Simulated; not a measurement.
**Ca2Si (Fm-3m): phonon inputs changed**

Which inputs matter for the phonons of Ca2Si (Fm-3m), and which break the run?

Program: an electronic-structure code. Level of theory: DFT LDA, scalar-relativistic, plane waves, PAW. Results are calculated unless marked as measured.

### 1. The starting structure

It takes space group Fm-3m (No. 225, cubic). Conventional cell: a = 7.002 Å, b = 7.002 Å, c = 7.002 Å, α = 90.00°, β = 90.00°, γ = 90.00°. Ca has 4 Si at 3.03 Å nearest. Nearest to Si lie 8 Ca at 3.03 Å. Farther neighbours are not listed.

### 2. Linear response at the zone centre

The cell comes from relaxations at this level that are not shown. The zone centre comes first: it holds the modes that light can see, as far as symmetry allows. The response to a homogeneous field gives the Born charges and the dielectric tensor, and its change with displacement the Raman tensors.

Input file input.yaml:

```yaml
crystal:
  lattice:
    - [0.0, 3.5012253204, 3.5012253204]
    - [3.5012253204, 0.0, 3.5012253204]
    - [3.5012253204, 3.5012253204, 0.0]
  atoms:
    - { symbol: Ca, position: [0.75, 0.75, 0.75] }
    - { symbol: Ca, position: [0.25, 0.25, 0.25] }
    - { symbol: Si, position: [0.0, 0.0, 0.0] }
kpoints:
  mp_grid: { grid: [8, 8, 8] }
hamiltonian:
  xc: lda
scf:
  occupations: { method: fixed }
output:
  eigenvalues: true
phonons:
  method: dfpt
  dielectric: true
  rigid_motions: translations
  raman: true
```

Started as:

```bash
> dft run input.yaml --threads 4 --pin off --max-ram 7168MiB --backend cpu --events-out ev --progress --plain --runs-dir out
```

Numbers of over 12 decimals in the logs are rounded to 6 here.

What it wrote:

```text
Engine: dft, aarch64-unknown-linux-gnu
Pseudopotentials: kind: paw
Pseudopotential: Ca, paw, valence charge 10, recommended cutoff 420 eV (normal), Ca.paw
Pseudopotential: Si, paw, valence charge 4, recommended cutoff 420 eV (normal), Si.paw
Functional definition: SPW92
  exchange = slater_x
  correlation = pw_c
Crystal: 3 atoms, lattice volume = 85.840 Å³
Basis set: ecut = 420 eV, 1687 PW (Γ), exchange–correlation on 72×72×72 points (8 copies of the dense FFT grid, shifted against one another)
Bands: 16, of which v1, the nominal top of the filled ones, is band 12 counted from 1 (11 counted from 0)
Symmetry: 48 space group operations
k-points: 95 of 512 (irreducible under 4 space group operations, time reversal used)
Non-local potential: Ca, projectors of the file, l = 0: 3, l = 1: 2, l = 2: 2
Non-local potential: Si, projectors of the file, l = 0: 2, l = 1: 2, l = 2: 2
PAW form: soft (Blöchl's): semilocal exchange-correlation on the pseudo side does not see the compensation charge
PAW frozen core: Ca, regenerated for the run's functional, and the local potential with it (the file was generated under x = pbe(κ = 0.804, μ = 0.219515), c = pbe(β = 0.066725))
PAW frozen core: Si, regenerated for the run's functional, and the local potential with it (the file was generated under x = pbe(κ = 0.804, μ = 0.219515), c = pbe(β = 0.066725))
PAW one-centre angular grid: Ca, 110 points (default); XC on 64 Gauss nodes
PAW one-centre angular grid: Si, 110 points (default); XC on 64 Gauss nodes
Initial density: superposition of atomic densities (neutral atoms: chi_scale 0, normalization atom), corrected by the library's trained network
Initial wavefunctions: pseudopotential atomic-orbital guess
Functional: x = slater, c = lda
SCF iter   1: F=—  HF=-4155.331118 eV  |F-HF|=—  |Δ(HF+E_count)|=         —  Δρ=4.53e-3  dr2=1.32e-2  ethr=1.77e-3  ⟨swp⟩=4.0  Hψ=7226  notcnv=0  defer=86
preconditioner: auto → none  [insulator: Δε(μ)=0.366 eV  Ē_g=4.555 eV  n_scr=14 (ndim 8)  ℏωp=11.3 eV  f_vac=0.000  ε∞_Penn≈7.2]
SCF iter   2: F=—  HF=-4155.329578 eV  |F-HF|=—  |Δ(HF+E_count)|=   1.54e-3  Δρ=2.17e-3  dr2=2.36e-3  ethr=5.52e-5  ⟨swp⟩=2.1  Hψ=2590  notcnv=0  defer=183
SCF iter   3: F=—  HF=-4155.329536 eV  |F-HF|=—  |Δ(HF+E_count)|=   4.21e-5  Δρ=4.05e-4  dr2=2.16e-4  ethr=9.85e-6  ⟨swp⟩=2.8  Hψ=2049  notcnv=0  defer=188
SCF iter   4: F=—  HF=-4155.329501 eV  |F-HF|=—  |Δ(HF+E_count)|=   3.51e-5  Δρ=1.05e-4  dr2=2.52e-5  ethr=8.98e-7  ⟨swp⟩=2.0  Hψ=1937  notcnv=0  defer=103
SCF iter   5: F=—  HF=-4155.329493 eV  |F-HF|=—  |Δ(HF+E_count)|=   7.85e-6  Δρ=1.88e-5  dr2=4.73e-7  ethr=1.05e-7  ⟨swp⟩=2.0  Hψ=1891  notcnv=0  defer=13
SCF iter   6: F=—  HF=-4155.329494 eV  |F-HF|=—  |Δ(HF+E_count)|=   9.36e-7  Δρ=1.36e-6  dr2=1.81e-9  ethr=1.97e-9  ⟨swp⟩=2.0  Hψ=1892  notcnv=0  defer=12
SCF iter   7: F=-4155.329494 eV  HF=-4155.329494 eV  |F-HF|=1.55e-11  |Δ(HF+E_count)|=   1.35e-9  Δρ=1.96e-7  dr2=3.07e-11  ethr=1.00e-12  ⟨swp⟩=9.7  Hψ=10539  notcnv=0
SCF 1 converged in 7 iterations: F = -4155.329494 eV  dr2 = 3.07e-11
  greatest PAW one-centre occupation: 0.996 electrons in one spin orbital (limit 2), on the Ca atom at site 1 (counted from 0), in its partial waves of l = 0
DFPT response loops at Γ: preconditioner auto → Resta (q_TF=auto, 2.206 Å⁻¹)  ε∞=12.2 (no band partly filled); β = 1.00, the filter's whole step (`scf.mixing.beta` (0.50) is not read by the response loops at its default; to damp them type it under 1.00, their step now; it binds the ground state too); Broyden in place of MSR1
── the response to a field inside a basis, on 10×10×10 k-points: an SCF that follows is theirs, and a resumed run solves both again ──
Bands: 13, of which v1, the nominal top of the filled ones, is band 12 counted from 1 (11 counted from 0)
k-points: 110
Initial density: handed on by an earlier stage of this run
Initial wavefunctions: pseudopotential atomic-orbital guess (no wavefunctions were taken with the density)
Eigensolver: Dense (110 Hₖ)
SCF iter   1: F=—  HF=-4155.327399 eV  |F-HF|=—  |Δ(HF+E_count)|=         —  Δρ=5.05e-5  dr2=2.72e-6  ethr=1.00e-1
preconditioner: auto → none  [insulator: Δε(μ)=0.411 eV  Ē_g=3.485 eV  n_scr=14 (ndim 8)  ℏωp=11.3 eV  f_vac=0.000  ε∞_Penn≈11.6]
SCF iter   2: F=—  HF=-4155.327399 eV  |F-HF|=—  |Δ(HF+E_count)|=   1.38e-7  Δρ=2.38e-5  dr2=3.31e-7  ethr=1.13e-8
SCF iter   3: F=—  HF=-4155.327399 eV  |F-HF|=—  |Δ(HF+E_count)|=   2.48e-8  Δρ=1.16e-5  dr2=6.62e-8  ethr=1.38e-9
SCF iter   4: F=—  HF=-4155.327399 eV  |F-HF|=—  |Δ(HF+E_count)|=   2.96e-8  Δρ=1.85e-6  dr2=6.15e-10  ethr=2.76e-10
SCF iter   5: F=-4155.327399 eV  HF=-4155.327399 eV  |F-HF|=4.55e-11  |Δ(HF+E_count)|=   1.40e-9  Δρ=3.41e-7  dr2=2.95e-11  ethr=2.56e-12
SCF 1 converged in 5 iterations: F = -4155.327399 eV  dr2 = 2.95e-11
DFPT response loops at Γ: preconditioner auto → Resta (q_TF=auto, 2.206 Å⁻¹)  ε∞=12.1 (no band partly filled); β = 1.00, the filter's whole step (`scf.mixing.beta` (0.50) is not read by the response loops at its default; to damp them type it under 1.00, their step now; it binds the ground state too); Broyden in place of MSR1
DFPT response loops at Γ: mixed as the last ones told, above
WARN: field response: ε∞ stands inside a basis, on 10×10×10 points; the force constants stand on the 8×8×8 k-mesh, whose period is 10.71 times the interband length at k = (0.0000, -0.5000, -0.5000), direct gap 0.401 eV, under 14: take them and everything formed from them as unconverged, and compare with a denser kpoints.mp_grid
SCF converged after 7 iterations
Free energy (F): -4155.329494 eV
Harris-Foulkes:  -4155.329494 eV  (|F-HF|=1.55e-11)
Internal energy: -4155.329494 eV  (E = F + TS)
E sigma→0 (E₀):  -4155.329494 eV
Fermi energy:    5.471334 eV
--- Per-component energies (eV) ---
  E_band       = -302.002536
  E_kinetic    = 595.178026
  E_local      = -1652.510757  (includes V_loc(G=0)·N_el)
  E_nonlocal   = 161.474405
  E_hartree    = 557.625300
  E_xc         = -324.860875
  E_vxc        = -386.636250  (∫ρ·V_xc dr)
  E_paw        = -2118.626488  (= ΣΔE_a)
  E_vpaw       = -134.758578  (= ΣTr[D̂ρ^β])
  E_aug_tail   = -0.000005  (compensation charges beyond the density's cutoff)
  E_ewald      = -1374.259764
  E_core_change = 0.650662  (= ΣΔE_core)
  E_smearing   = -0.000000  (= −TS)
  E_closure    = 0.000000  (closes the sum)
  Σ components = -4155.329494   (vs F -4155.329494, Δ=0.00e0)
--- Band table (eV; the first three rows and the last of 95) ---
  k-point 0: bands = [... 8 lower, -1.2458, 4.9466, 4.9466, 4.9466, 7.1766, 7.1766, 7.3569, 10.4557]
  k-point 1: bands = [... 8 lower, -1.1484, 4.6118, 5.0005, 5.0005, 7.2298, 7.2298, 7.8934, 9.9239]
  k-point 2: bands = [... 8 lower, -0.8948, 4.0544, 5.1350, 5.1350, 7.3968, 7.3968, 8.6036, 9.5024]
  k-point 94: bands = [... 8 lower, -0.2395, 4.1884, 4.1884, 5.1419, 6.4728, 8.0068, 8.0068, 8.9029]
--- Phonons (Γ-DFPT): 2 representative perturbations + reference, on 95 of 512 k-points (Σ response iterations 6) ---
  k mesh reduced under 4 symmetry operations, with k and −k counted as one. Each operation leaves every solved perturbation unchanged. A smaller set is not considered because the run solves the response to a homogeneous field
  ASR residual: 4.203e-5 → 0.000e0 eV/Å²; symmetrization residual: 4.229e-6 eV/Å²
  ASR residual per site (eV/Å²): 4.20e-5 4.20e-5 2.19e-6
  Γ frequencies (cm⁻¹): 0.00 0.00 0.00 195.33 195.33 195.33 228.38 228.38 228.38
  ε∞ (high-frequency dielectric tensor):
       13.736404     0.000000     0.000000
        0.000000    13.736404     0.000000
        0.000000     0.000000    13.736404
  ε⁰ (static dielectric tensor: ions relaxed, cell fixed):
       21.606425     0.000000    -0.000000
        0.000000    21.606425     0.000000
       -0.000000     0.000000    21.606425
  ε⁰ − ε∞ (ionic part):
        7.870021     0.000000    -0.000000
        0.000000     7.870021     0.000000
       -0.000000     0.000000     7.870021
  softest optical mode at Γ: 195.33 cm⁻¹; the repairs (sum rule, projections) moved no ω² at Γ by more than (0.81 cm⁻¹)²
  Born effective charges Z* (e; rows j = field, columns β = displacement):
    site 0:
         1.92956    0.00000    0.00000
         0.00000    1.92956    0.00000
         0.00000    0.00000    1.92956
    site 1:
         1.92956    0.00000   -0.00000
         0.00000    1.92956   -0.00000
         0.00000    0.00000    1.92956
    site 2:
        -3.85913   -0.00000    0.00000
        -0.00000   -3.85913    0.00000
        -0.00000   -0.00000   -3.85913
  Z* charge neutrality: 8.792e-4 e pre-enforcement
  solved inside a basis spanned on kpoints, on 10×10×10 k-points transformed towards the longest dipole: ε∞ is read to err by 3.9e-2, Z* by 1.3e-2 e (field_mesh: kpoints solves on kpoints); Z* is corrected for what the basis lacks
  Raman tensors (in the event stream and the table raman_tensors.tsv): an entry may err by 9.7e-2 Å², one of the second-order susceptibility by 2.0e-17 pm/V (basis, points and sum rule); their sum over the sites missed zero by 5.181e-16 Å² ahead of its enforcement
  optical modes at Γ without the LO–TO term, one row a degenerate level:
      ω (cm⁻¹)  modes    IR ((D/Å)²/amu)  static Raman (Å⁴/amu)  depolarisation
        195.33      3             0.0000              3130.1293           0.750
        228.38      3            49.5613                 0.0000               —
  optical modes at Γ + LO–TO along q̂ = [1.0000, 0.0000, 0.0000]:
      ω (cm⁻¹)  modes    IR ((D/Å)²/amu)  static Raman (Å⁴/amu)  depolarisation
        195.33      3             0.0000              3130.1293           0.750
        228.38      2            33.0409                 0.0000               —
        286.43      1            16.5204                 0.0000               —
  optical modes at Γ + LO–TO along q̂ = [0.0000, 1.0000, 0.0000]:
      ω (cm⁻¹)  modes    IR ((D/Å)²/amu)  static Raman (Å⁴/amu)  depolarisation
        195.33      3             0.0000              3130.1293           0.750
        228.38      2            33.0409                 0.0000               —
        286.43      1            16.5204                 0.0000               —
  optical modes at Γ + LO–TO along q̂ = [0.0000, 0.0000, 1.0000]:
      ω (cm⁻¹)  modes    IR ((D/Å)²/amu)  static Raman (Å⁴/amu)  depolarisation
        195.33      3             0.0000              3130.1293           0.750
        228.38      2            33.0409                 0.0000               —
        286.43      1            16.5204                 0.0000               —
```

The job ended after 2.3 min (4 threads of Arm Neoverse V2, shared host; peak memory 1.1 GiB; 8.8 min of CPU time).

Numbers from this step:

| Item | Value |
| --- | --- |
| gap on the k-mesh | 0.4009 eV |
| volume per atom | 28.61 Å³ |
| sum-rule residual before enforcement | 4.20e-5 eV/Å² |
| miss of the charge sum rule | 8.79e-4 e |
| estimated error of the dielectric tensor | 0.03934 |
| estimated error of the Born charges | 0.01345 e |
| point group | m-3m |
| highest optical mode at the zone centre (no LO-TO term) | 228.4 cm⁻¹ |
| lowest optical zone-centre mode | 195.3 cm⁻¹ |
| mean high-frequency dielectric constant | 13.74 |
| largest Born charge (third of the trace) | -3.859 e |
| mean static dielectric constant | 21.61 |
| top of the zone-centre spectrum with the field | 286.4 cm⁻¹ |

Without the LO-TO term. Patterns of degenerate modes are one choice out of their space. The modes at Γ (shares of kinetic energy by element, %):

```csv
mode,frequency (cm⁻¹),symmetry,Ca %,Si %
1,0.0,acoustic,74,26
2,0.0,acoustic,74,26
3,0.0,acoustic,74,26
4,195.3,T2g,100,0
5,195.3,T2g,100,0
6,195.3,T2g,100,0
7,228.4,T1u,26,74
8,228.4,T1u,26,74
9,228.4,T1u,26,74
```

Displacements in mode 4 (195.3 cm⁻¹), the largest set to 1:
```
Ca1  1.00  0.00  0.00
Ca2 -1.00  0.00  0.00
Si3  0.00  0.00  0.00
```

Displacements in mode 8 (228.4 cm⁻¹), the largest set to 1:
```
Ca1 -0.35  0.00  0.00
Ca2 -0.35  0.00  0.00
Si3  1.00  0.00  0.00
```

Before it was imposed, the acoustic sum rule was missed by 4.2e-5 eV/Å² and the charge sum rule by 8.8e-4 e. Small misses are needed for a sound result but don't prove that mesh and cutoff are converged. The lowest optical mode is real, 195 cm⁻¹.

The log warns of the k mesh: “the force constants stand on the 8×8×8 k-mesh, whose period is 10.71 times the interband length at k = (0.0000, -0.5000, -0.5000), direct gap 0.401 eV, under 14: take them and everything formed from them as unconverged”.

### 3. The dispersion

Stability and thermal properties need the whole zone. Linear response on a 2×2×2 q mesh gives force constants as far as a supercell of that size would, and the tensors from the zone-centre run are typed in so that the long-range dipole term is interpolated apart.

input.yaml, the sections that differ from step 2:

```yaml
phonons:
  method: dfpt
  qmesh: [2, 2, 2]
  temperatures: { t_max: 1000, t_step: 50 }
  qpath:
    path:
      - [[0.0, 0.0, 0.0], [0.5, 0.0, 0.5], [0.625, 0.25, 0.625]]
      - [[0.375, 0.375, 0.75], [0.0, 0.0, 0.0], [0.5, 0.5, 0.5], [0.5, 0.25, 0.75], [0.5, 0.0, 0.5]]
    npoints: 10
  non_analytic_term:
    high_frequency_dielectric_tensor: [[13.7364, 0.0, 0.0], [0.0, 13.7364, 0.0], [0.0, 0.0, 13.7364]]
    born_effective_charges:
      - { species: Ca, tensor: [[1.9296, 0.0, 0.0], [0.0, 1.9296, 0.0], [0.0, 0.0, 1.9296]] }
      - { species: Ca, tensor: [[1.9296, 0.0, 0.0], [0.0, 1.9296, 0.0], [0.0, 0.0, 1.9296]] }
      - { species: Si, tensor: [[-3.8591, 0.0, 0.0], [0.0, -3.8591, 0.0], [0.0, 0.0, -3.8591]] }
    source: "zone-centre run at this cell"
# crystal, kpoints, hamiltonian, scf, output: as in step 2
```

What it wrote:

```text
Warning: phonons: the dynamical matrix that this run interpolates holds no multipole term above the dipole-dipole one, and a site of this crystal is no centre of inversion, so its interpolated transverse optical and acoustic branches and sound speeds can stay off near Gamma, and the density of states and the thermodynamics with them. What a run solves at a wave vector of phonons.qpoints, Gamma apart, where the deck admits one, is free of this, and under fd what a larger phonons.supercell samples
[...]
Crystal: 3 atoms, lattice volume = 85.840 Å³
Basis set: ecut = 420 eV, 1687 PW (Γ), exchange–correlation on 72×72×72 points (8 copies of the dense FFT grid, shifted against one another)
Bands: 16, of which v1, the nominal top of the filled ones, is band 12 counted from 1 (11 counted from 0)
Symmetry: 48 space group operations
k-points: 29 of 512
[...]
SCF iter   1: F=—  HF=-4155.331123 eV  |F-HF|=—  |Δ(HF+E_count)|=         —  Δρ=4.53e-3  dr2=1.32e-2  ethr=1.77e-3  ⟨swp⟩=4.0  Hψ=2206  notcnv=0  defer=26
[...]
SCF iter   8: F=-4155.329494 eV  HF=-4155.329494 eV  |F-HF|=0.00e0  |Δ(HF+E_count)|=  7.28e-12  Δρ=1.92e-8  dr2=1.85e-13  ethr=1.00e-12  ⟨swp⟩=8.8  Hψ=2876  notcnv=0
SCF 1 converged in 8 iterations: F = -4155.329494 eV  dr2 = 1.85e-13
[...]
NSCF: frozen V_eff on 29 k-points
[...]
DFPT response loops at q = (0, 0, 0) (fractional): preconditioner auto → Resta (q_TF=auto, 2.206 Å⁻¹)  ε∞=12.2 (no band partly filled); β = 1.00, the filter's whole step (`scf.mixing.beta` (0.50) is not read by the response loops at its default; to damp them type it under 1.00, their step now; it binds the ground state too); Broyden in place of MSR1
[...]
SCF converged after 8 iterations
Free energy (F): -4155.329494 eV
[...]
Internal energy: -4155.329494 eV  (E = F + TS)
E sigma→0 (E₀):  -4155.329494 eV
Fermi energy:    5.471336 eV
[...]
--- Band table (eV; the first three rows and the last of 29) ---
  k-point 0: bands = [... 8 lower, -1.2458, 4.9466, 4.9466, 4.9466, 7.1766, 7.1766, 7.3569, 10.4557]
  k-point 1: bands = [... 8 lower, -1.1484, 4.6118, 5.0005, 5.0005, 7.2298, 7.2298, 7.8934, 9.9239]
  k-point 2: bands = [... 8 lower, -0.8948, 4.0545, 5.1350, 5.1350, 7.3968, 7.3968, 8.6036, 9.5024]
  k-point 28: bands = [... 8 lower, -0.2395, 4.1884, 4.1884, 5.1419, 6.4728, 8.0068, 8.0068, 8.9029]
--- Phonons (Γ-DFPT): 2 representative perturbations + reference (Σ response iterations 6) ---
  ASR residual: 2.274e-5 → 0.000e0 eV/Å²; symmetrization residual: 3.390e-6 eV/Å²
  ASR residual per site (eV/Å²): 2.27e-5 2.27e-5 4.91e-6
  Γ frequencies (cm⁻¹): 0.00 0.00 0.00 195.33 195.33 195.33 228.38 228.38 228.38
--- Phonons (arbitrary-q DFPT): 3 irreducible q on the 2×2×2 mesh ---
  q = [0.0000, 0.0000, 0.0000] (star 1, of the zone-centre solve; hermiticity 1.70e-6, symmetrization 4.31e-14): -0.00 -0.00 -0.00 195.33 195.33 195.33 228.38 228.38 228.38
  q = [0.0000, 0.0000, -0.5000] (star 4, 2 solved perturbations on 150 of 512 k-point pairs; hermiticity 8.32e-7, symmetrization 1.65e-13): 115.16 115.16 148.59 166.97 166.97 190.79 222.87 222.87 248.58
  q = [0.0000, -0.5000, -0.5000] (star 3, 4 solved perturbations in 308 linear systems a pass and spin channel, the states on 95 of 512 k-point pairs; hermiticity 5.06e-7, symmetrization 1.57e-13): 79.35 110.19 110.19 171.96 171.96 226.70 226.70 243.23 246.69
  sum rule: each row above includes the acoustic sum rule's correction from the zone centre's row sums; it moved no ω² by more than (0.39 cm⁻¹)²
  mesh force constants: q→R imaginary residual 4.01e-17; ASR residual 2.274e-5 → 0.000e0 eV/Å²; symmetrization residual 2.665e-15 eV/Å²
  interpolated dispersion: 63 rows × 9 modes
  density of states and harmonic sums: on the 16×16×16 q-mesh, interpolated from the force constants of a 2×2×2 supercell (with the dipole–dipole term of supplied tensors)
  largest difference from the sums on the solved wave vectors: F 7.28e-2 eV, S 1.05e-4 and C_V 3.22e-5 eV/K
  zero-point energy: 0.098118 eV/cell   skipped modes (ω ≤ 0): 3   left out of the sums: 8.14e-5 of the cell's modes: C_V's classical limit lies that fraction below 3 k_B per atom; for a crystal, a wire or a layer, F and S can be off by more, and a phonons.interpolated_qmesh denser along its periods is the remedy for the sampling
```

It took 25 s on 4 threads; peak memory 0.77 GiB; 95 s of CPU time.

Numbers from this step:

```
sum-rule residual before enforcement                    : 2.27e-5 eV/Å²
lowest frequency on the path                            : 0 cm⁻¹
highest frequency on the path or at a solved wavevector : 286.4 cm⁻¹
mean frequency                                          : 175.9 cm⁻¹
Debye temperature (second moment)                       : 342 K
logarithmic mean frequency                              : 165.8 cm⁻¹
lowest mode on the q mesh (acoustic modes at Γ apart)   : 79.35 cm⁻¹
zero-point energy per atom                              : 32.71 meV
heat capacity at 300 K                                  : 23.40 J/(mol atoms K)
vibrational entropy at 300 K                            : 31.45 J/(mol atoms K)
```

Frequencies (cm⁻¹) solved at each irreducible wavevector; negative means imaginary. Frequencies by wavevector, by row:

```csv
q in reciprocal lattice units,star,mode 1,mode 2,mode 3,mode 4,mode 5,mode 6,mode 7,mode 8,mode 9
0 0 0,1,0,0,0,195.3,195.3,195.3,228.4,228.4,228.4
0 0 -0.5,4,115.2,115.2,148.6,167,167,190.8,222.9,222.9,248.6
0 -0.5 -0.5,3,79.3,110.2,110.2,172,172,226.7,226.7,243.2,246.7
```

Symmetry leaves 3 wavevectors to solve. The lowest mode among them, the acoustic zeros apart, lies at q = (0, -0.5, -0.5) and is real, 79.3 cm⁻¹.

### 4. Test: Raman on, field off

The change under test: Raman on, field off. Against the base run the input also has no q mesh and a cap on SCF iterations.

input.yaml, the sections that differ from step 3:

```yaml
scf:
  occupations: { method: fixed }
  max_iter: 70
phonons:
  method: dfpt
  dielectric: false
  raman: true
# crystal, kpoints, hamiltonian, output: as in step 3
```

What it wrote:

```text
Error: invalid value for `phonons.raman`: set without dielectric: true under method: dfpt — Raman tensors are formed of the response to a field; remove raman, or set dielectric: true
```

Run time: 0.01 s. Hardware: 4 threads; peak memory 0.16 GiB.

The input was rejected at the start.

The program's message: “Error: invalid value for `phonons.raman`: set without dielectric: true under method: dfpt — Raman tensors are formed of the response to a field; remove raman, or set dielectric: true”

The fault put into the input: Raman tensors without the field response.

(Part 1 of 3 ends here.)

[Logs are printed without paths, hosts, clocks, repeated set-up lines and the standing remarks that a program may print on its own settings, such as how far it seeks lower states.]

[Hosts, paths, dates, database ids (printed as entryN), source tags and the programs' standing remarks are cut or masked in the printed files.]
